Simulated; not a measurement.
# Na_i (void) (0) in a 80-atom cell of Al2O3 (R-3c), part 2 of 2

Aim: the structure, spin and electronic states of Na_i (void) in Al2O3 (R-3c) with charge 0. The model is a cell of 80 host atoms with 1 Na put in.

Plane-wave PAW DFT, PBEsol; relaxation and single points of a defect supercell.

So far: Starting point; Relaxing the atoms, PBEsol.

## 3. Levels and charges at this geometry

Level of this step: plane-wave PAW DFT, PBEsol; single point of a neutral defect supercell on the structure relaxed with PBEsol; PAW set soft_1.

The relaxed structure is kept and the sampling changed to a 2×2×2 shifted mesh. This run also reports how far each state near the gap is spread, and the spin density at the nuclei.

The sampling is now a 2×2×2 shifted mesh.

Contents of q0_M1.point/input.yaml:

```yaml
crystal:
  checkpoint: "../q0_M1.relax.run"
  host: checkpoint
basis:
  ecutwfc: 420
  xc_grid: 2
hamiltonian:
  xc: pbesol
  pseudopotentials: { kind: paw, paw: { folder: soft_1 }, xc_functional: pbe }
kpoints:
  mp_grid: { grid: [2, 2, 2], shift: [0.5, 0.5, 0.5] }
magnetization:
  spin_polarized: true
  initial_magnetization: 1
  spin_locking: { lock_magnetization: hard }
scf:
  occupations: { method: fermi_dirac, width: 0.01 }
  max_iter: 100
output:
  forces: true
  eigenvalues: true
  charged_corrections:
    epsilon: [3.29, 3.29, 3.26]
    static_epsilon: [9.66, 9.66, 11.75]
    defect_position: [0.494839, 0.495925, 0.009237]
  eigenstates: { localisation: true }
  populations: true
  efg: {}
  band_densities: [{ bands: [v1, v1] }, { bands: [c1, c1] }]
  write_density: true
  write_potential: true
  volumetric_format: npy
checkpoint:
  read: "../q0_M1.relax.run"
  write: "../q0_M1.point.run"
  compress: false
  write_wavefunctions: false
  write_every: 100000
```

Launch:

```
$ dft run input.yaml --threads 4 --pin off --max-ram 7536MiB --backend cpu --events-out ev --progress --plain --runs-dir out
```

Numbers of over 12 decimals in the logs are rounded to 6 here.

Log:

```text
[...]
crystal.checkpoint: the structure is that of <dir>, a `relax` run, at its step 5: its result, under pbesol at a charge of 0 e; 81 atoms read, 0 with a starting moment; crystal.structure_sha256 for this input is
[...]
Crystal: 81 atoms, lattice volume = 684.717 Å³
Basis set: ecut = 420 eV, 13355 PW (Γ), exchange–correlation on 144×144×144 points (8 copies of the dense FFT grid, shifted against one another)
Bands: 278, of which v1, the nominal top of the filled ones, is band 197 counted from 1 (196 counted from 0)
Symmetry: 1 space group operations
[...]
k-points: 4 of 8 (time reversal used)
[...]
Starting moments: Σ|m| = 1 μB on 81 of 81 sites; this step starts from the density that it was given
[...]
SCF iter   7: F=-45299.860194 eV  HF=-45299.860194 eV  |F-HF|=1.02e-9  |Δ(HF+E_count)|=   6.13e-9  Δρ=3.03e-7 (↑2.96e-7 ↓3.03e-7)  dr2=1.57e-9  dr2_m=4.78e-11  M=1.000 μB ∫|m|=1.009 μB  ethr=2.20e-12  ⟨swp⟩=6.5  Hψ=9643  notcnv=0
SCF 1 converged in 7 iterations: F = -45299.860194 eV  dr2 = 1.57e-9
[...]
SCF converged after 7 iterations
Stability checked in part: among states of this total moment the steps that led to this state did not find it unstable. No probe was made; neither looks for a lower state of another moment (fixed_total_moment; see scf.lower_state_search)
Magnetization: 1.0000 μB (197.0000 up, 196.0000 down)
Absolute magnetization: 1.0092 μB (∫|ρ↑−ρ↓|, with the PAW one-centre terms)
[...]
Per-site moments (μB) at R_I (Å): [(0.00482601, 0.756217), (0.00348718, 0.763058), (0.0035609, 0.762968), [... 78 left out ...]
Free energy (F): -45299.860194 eV
[...]
Internal energy: -45299.860194 eV  (E = F + TS)
E sigma→0 (E₀):  -45299.860194 eV
Fermi energy:    14.436837 (↑ 15.107567, ↓ 10.831721) eV
[...]
--- Forces (eV/Å), atoms counted from 1 ---
  atom   1  Al    -0.00160772     0.03141444     0.00474860
  atom   2  Al     0.00176417     0.01268537    -0.01079599
  [... 7 atoms left out ...]
  atom  10  O     -0.02853234    -0.02335069    -0.01782481
  [... 1 atom left out ...]
  atom  12  Al    -0.00098285     0.00414871     0.01226305
  [... 15 atoms left out ...]
  atom  28  O     -0.03182518     0.01073879     0.01983418
  [... 7 atoms left out ...]
  atom  36  O     -0.00721359     0.03420298    -0.02226593
  [... 10 atoms left out ...]
  atom  47  O      0.00796059    -0.03205727     0.02012981
  [... 11 atoms left out ...]
  atom  59  O      0.03215601    -0.01074749    -0.01985805
  [... 3 atoms left out ...]
  atom  63  Al    -0.00106811    -0.00105341    -0.01098166
  [... 11 atoms left out ...]
  atom  75  O      0.02745220     0.02569312     0.02060835
  [... 5 atoms left out ...]
  atom  81  Na     0.00514623    -0.00475614     0.00225237
  max |Σ_I F_I| component: 8.42e-7 eV/Å
--- PAW observables at the nuclei: V_zz in 10²¹ V/m², potentials from the cell's mean, atoms counted from 1 ---
  atom   1  Al V_zz =    +0.803504   η = 0.8333   by run symmetry: allowed
            electrostatic potential = -1231.641094 V   contact ρ = 10082.362821 e/Å³   contact ρ_s (e/Å³): all electrons +0.601530, valence +0.615295
  [... 16 lines on atoms farther from the defect left out ...]
  atom  10  O  V_zz =    -4.450809   η = 0.7505   by run symmetry: allowed
[...]
atom  12  Al V_zz =    +0.308514   η = 0.0160   by run symmetry: allowed
[...]
atom  28  O  V_zz =    -4.449435   η = 0.7499   by run symmetry: allowed
[...]
atom  36  O  V_zz =    -4.452520   η = 0.7506   by run symmetry: allowed
[...]
atom  47  O  V_zz =    -4.447093   η = 0.7504   by run symmetry: allowed
[...]
atom  59  O  V_zz =    -4.448596   η = 0.7509   by run symmetry: allowed
[...]
atom  63  Al V_zz =    +0.307657   η = 0.0160   by run symmetry: allowed
[...]
atom  75  O  V_zz =    -4.450093   η = 0.7506   by run symmetry: allowed
[...]
atom  81  Na V_zz =    +2.105114   η = 0.0019   by run symmetry: allowed
[...]
--- Band table (eV; the first three rows and the last of 8) ---
[...]
[... further k-points left out ...]
--- Löwdin populations: 81 sites ---
  site symbol       q [e]    m [muB]
     0     Al      1.7760     0.0194
     1     Al      1.7553     0.0151
  [... 7 atoms left out ...]
     9      O      6.8006     0.0112
  [... 1 atom left out ...]
    11     Al      1.8331     0.0178
  [... 15 atoms left out ...]
    27      O      6.8006     0.0112
  [... 7 atoms left out ...]
    35      O      6.8006     0.0112
  [... 10 atoms left out ...]
    46      O      6.8005     0.0112
  [... 11 atoms left out ...]
    58      O      6.8005     0.0112
  [... 3 atoms left out ...]
    62     Al      1.8331     0.0178
  [... 11 atoms left out ...]
    74      O      6.8006     0.0112
  [... 5 atoms left out ...]
    80     Na      8.1288     0.0227
  spilling = 0.007780 (of n_electrons = 393.000000)
--- Band densities, each state counted as filled ---
  window                                       electrons  max residual (eV)  cut levels
  bands: [v1, v1]                    1.000000 + 1.000000             2.1e-4           0
  bands: [c1, c1]                    1.000000 + 1.000000             2.4e-4           0
```

Wall time 2.6 min (4 threads of Arm Neoverse V1, shared host); peak memory 4 GiB.

Under PBEsol at a 2×2×2 shifted mesh the largest force component on this structure is 0.03 eV/Å.

From eigenstates.tsv, first k-point; energies on the run's zero. The participation number counts the atoms that a state is spread over, of 81; bands count from 0.

```
spin  band  energy (eV)  occupation  participation  largest share on  share
down   190        7.415        1.00           39.7               O29   0.05
down   191        7.449        1.00           50.9               O36   0.03
down   192        7.473        1.00           37.4               O55   0.07
down   193        7.473        1.00           37.3               O49   0.07
down   194        7.644        1.00           50.8               O47   0.03
down   195        7.644        1.00           50.8               O10   0.03
down   196       14.013        0.00           79.9                O6   0.01
down   197       15.490        0.00           79.3              Al11   0.02
down   198       16.454        0.00           49.9              Al12   0.06
down   199       16.564        0.00           61.4              Al63   0.02
down   200       16.698        0.00           51.3              Al24   0.05
  up   191        7.434        1.00           51.0               O36   0.03
  up   192        7.459        1.00           37.0               O55   0.07
  up   193        7.459        1.00           36.9               O49   0.07
  up   194        7.629        1.00           50.9               O47   0.03
  up   195        7.629        1.00           50.9               O40   0.03
  up   196       13.966        1.00           79.8                O6   0.01
  up   197       15.444        0.00           79.2              Al11   0.02
  up   198       16.405        0.00           49.7              Al12   0.06
  up   199       16.521        0.00           61.4              Al63   0.02
  up   200       16.652        0.00           50.8              Al24   0.05
  up   201       16.653        0.00           51.0              Al31   0.05
```

Valence electrons by atom (Löwdin), nearest atoms first, with the excess over far atoms of the same element, which can also hold differences between inequivalent host sites (the log counts sites from 0):

```csv
atom,distance from the centre (Å),electrons,excess
Na81,0.08,8.129,-
O10,1.98,6.801,0.024
O47,1.98,6.801,0.023
O28,2.04,6.801,0.024
O59,2.04,6.801,0.024
O36,2.09,6.801,0.024
O75,2.09,6.801,0.024
Al12,2.22,1.833,0.080
```

The atoms' spheres hold 0.46 of the 1 μB, none over 0.01 μB.

Isotropic hyperfine couplings from the contact spin densities (Fermi contact term with core polarisation, no dipolar part), the largest:

```
atom  isotope  distance from the centre (Å)  contact spin density (e/Å³)  A (MHz)
Al12     27Al                          2.22                        0.625    108.0
Al63     27Al                          2.22                        0.625    107.9
Al24     27Al                          2.77                        0.604    104.3
Al51     27Al                          2.86                        0.603    104.1
Al74     27Al                          2.89                        0.602    104.1
Al44     27Al                          2.78                        0.602    104.0
Al31     27Al                          2.84                        0.602    103.9
 Al1     27Al                          2.73                        0.602    103.9
Al11     27Al                          4.73                        0.561     96.9
Al64     27Al                          4.73                        0.561     96.8
```

Spin density in the ac plane at fractional y = 0.496, through the centre, with atoms of O and Na within 0.45 Å of it.

Ten even steps from '0' (-0.01 × 1e-2 e/Å³) to '9' (1.59 × 1e-2 e/Å³), each cell a mean:
```
11000000112210010000000111111
11000241012221000000430011111
00000178101121100000374000000
00000014200111100010023000000
00000000000111100011100000000
00000000000001110001111000000
00000000000000011100000110000
00000011000000001100132000000
00000026400000000110169400000
11111004620000001111016510001
11111100110001111111100100011
11111000000011111100000000111
11100000011111111000000111111
11000131011111110000220011111
00000177201100000000254000000
00000026300110000000013100000
00001000000011000000000000000
00000111000001100000000000000
00000000111000011100000000000
00000011001100001110021000000
00000026510000011110058300000
00000004940000011221027710000
11111100110000001222100110001
11100010000000110111110000011
```
Columns run along a (10.3 Å), rows up along c (10.3 Å). Atoms in or near the plane, at fractional coordinates: O at (0.28, 0.12), O at (0.28, 0.62), O at (0.22, 0.37), O at (0.22, 0.88), O at (0.78, 0.13), O at (0.78, 0.63), O at (0.72, 0.38), O at (0.72, 0.88), Na at (0.50, 0.00).

Electrostatic potential energy in the ac plane at fractional y = 0.496, through the centre, with atoms of O and Na within 0.45 Å of it. With pseudopotentials it is smooth inside the atoms' cores, unlike the true potential.

Ten even steps from '0' (-29 eV) to '9' (14 eV), each cell a mean:
```
99998678876774001688778755689
99997114765567634786115755567
89998200465556888898300565656
79999731276556899999732487555
89999987788767889999987899877
89999998999988889999988999998
88899988999999888999888999998
76678844799999866789524799998
75556720169999865557500289999
86555751018999975556730049999
98655686337999997655786359999
99877788878899999877888878999
99998778865678999997678755689
99998214765556899995115755567
89999400375555799998200565556
89999841178655689999731487555
89999987689877789999987799877
89999998899998889999988999998
88899988999999888899988999998
76678844799999876678633799998
75556720169999876556610179999
86555751028876787555740038999
98655686348850147766786348999
99877788888860003888888878999
```
Columns run along a (10.3 Å; values clipped at the 3rd and 97th percentile), rows up along c (10.3 Å). Atoms in or near the plane, at fractional coordinates: O at (0.28, 0.12), O at (0.28, 0.62), O at (0.22, 0.37), O at (0.22, 0.88), O at (0.78, 0.13), O at (0.78, 0.63), O at (0.72, 0.38), O at (0.72, 0.88), Na at (0.50, 0.00).

Valence density in the ac plane at fractional y = 0.496, through the centre, with atoms of O and Na within 0.45 Å of it. It is the smooth field of the valence electrons, not physical close to the nuclei.

Ten steps, logarithmic in the rise over the least value, from '_' (0 e/Å³) to '@' (19 e/Å³), each cell a mean:
```
______..--==--::..........==%%@@##::::--==--::........____
______..--****++--..........::++==::::==++**==::..____....
..____..--++####++::..............__..--++##**==::..__....
::..____..--++**++--......::::....____..--++++==--......::
::....____..::----::........::::..______..::----::........
......____........................____....................
..........::::::..______..............::::--::..____....::
::::......--++++==::____..::::::......::==++++--..____..::
::::......--**##**==..____..::::......::==**##**--..____..
......__..::==**##**--..____........__..--++####==::______
____........::==++++--..__________........::==++==::..____
______..........::--::..__________....::......::::::..____
______..::----::........____________::--==--::........____
______..--++**++--..____....________::==****==::..____....
..______::++####++--..__........____..--**##**==::..__....
::..____..--++**++--::......::::..____..--++**++::......::
::....____..::--==--..........::....____..::----::........
......____..........................____..................
..........::::::....____....::..........::::::..____....::
::......::--==++--..____....::::......::==++++--..____..::
::::......--++##**==..____....::::....::==**##**==..____..
......__..::==**##++--....::::..........::++####++--..____
____........::==++++--::==####==..........::==++++--..____
______..::......::--::..--##@@@@++....::......::--::..____
```
Columns run along a (10.3 Å), rows up along c (10.3 Å). Atoms in or near the plane, at fractional coordinates: O at (0.28, 0.12), O at (0.28, 0.62), O at (0.22, 0.37), O at (0.22, 0.88), O at (0.78, 0.13), O at (0.78, 0.63), O at (0.72, 0.38), O at (0.72, 0.88), Na at (0.50, 0.00).

From the caveats of place-levels on the PBEsol run of this state at a 2×2×2 shifted mesh, each cut to its opening words:

- charge 0 (1 μB): a band-filling correction moves a carrier to the host's band edge, which changes its energy by -0.692 eV
- charge 0 (1 μB): its displacements don't fall off away from the defect: farther atoms stand 0.026 Å off the host's places
- charge 0 (1 μB): its moments are held at its close (magnetization.spin_locking), by a field of 0.424 eV a Bohr magneton, and its energy and levels are of the state that this [...]

## 4. Results

```json
{
  "charge": "0",
  "total moment": "1.00 μB, locked in the input",
  "energy gained in the first finished relaxation of this state as set up": "3.80 eV, from the start as set up",
  "largest displacement from the places given at the start": "0.29 Å",
  "neighbours of Na81": "O 2.04, O 2.04, O 2.04, O 2.04, O 2.04, O 2.04 Å",
  "states at the filling edge": "highest filled above lowest empty"
}
```

**Reading.** At charge 0 the cell relaxes by 3.80 eV from its start (a figure that depends in part on that start) in its first finished relaxation; after the last one (PBEsol) atoms stand up to 0.29 Å from the places given at the start. place-levels (PBEsol) holds charge 0 at 1 μB, and puts (+1/0) at 6.06 eV (with band filling) above the valence top, with a gap of 6.04 eV. The energy fell by 3.805 eV from the randomly displaced start; against the sites as typed, Al12 ends farthest off, by 0.29 Å, once the mean shift is taken out. Under PBEsol at a 2×2×2 shifted mesh, the highest filled level lies above the lowest empty one, over k-points or spin channels, under a smearing of 0.01 eV. Under PBEsol at a 2×2×2 shifted mesh, the place-levels run that reads this state adds a band-filling term of -0.69 eV, which it does where it finds carriers beyond a band edge of the host. Under PBEsol the spin or a carrier reads as spread out; as far as it is, those hyperfine couplings shrink as the cell grows and aren't those of a centre alone. Limits: PBEsol makes the gap too small and tends to spread out bound carriers.

[Logs are printed without paths, hosts, clocks, repeated set-up lines and the standing remarks that a program may print on its own settings, such as how far it seeks lower states.]

[Hosts, paths, dates, database ids (printed as entryN), source tags and the programs' standing remarks are cut or masked in the printed files.]

[A defect's name tells the site on which it was built; relaxed atoms can leave that site.]

[For some hosts the program warned that the k-mesh of the response run may be too coarse for force constants and the static dielectric constant; such warnings are not shown here.]
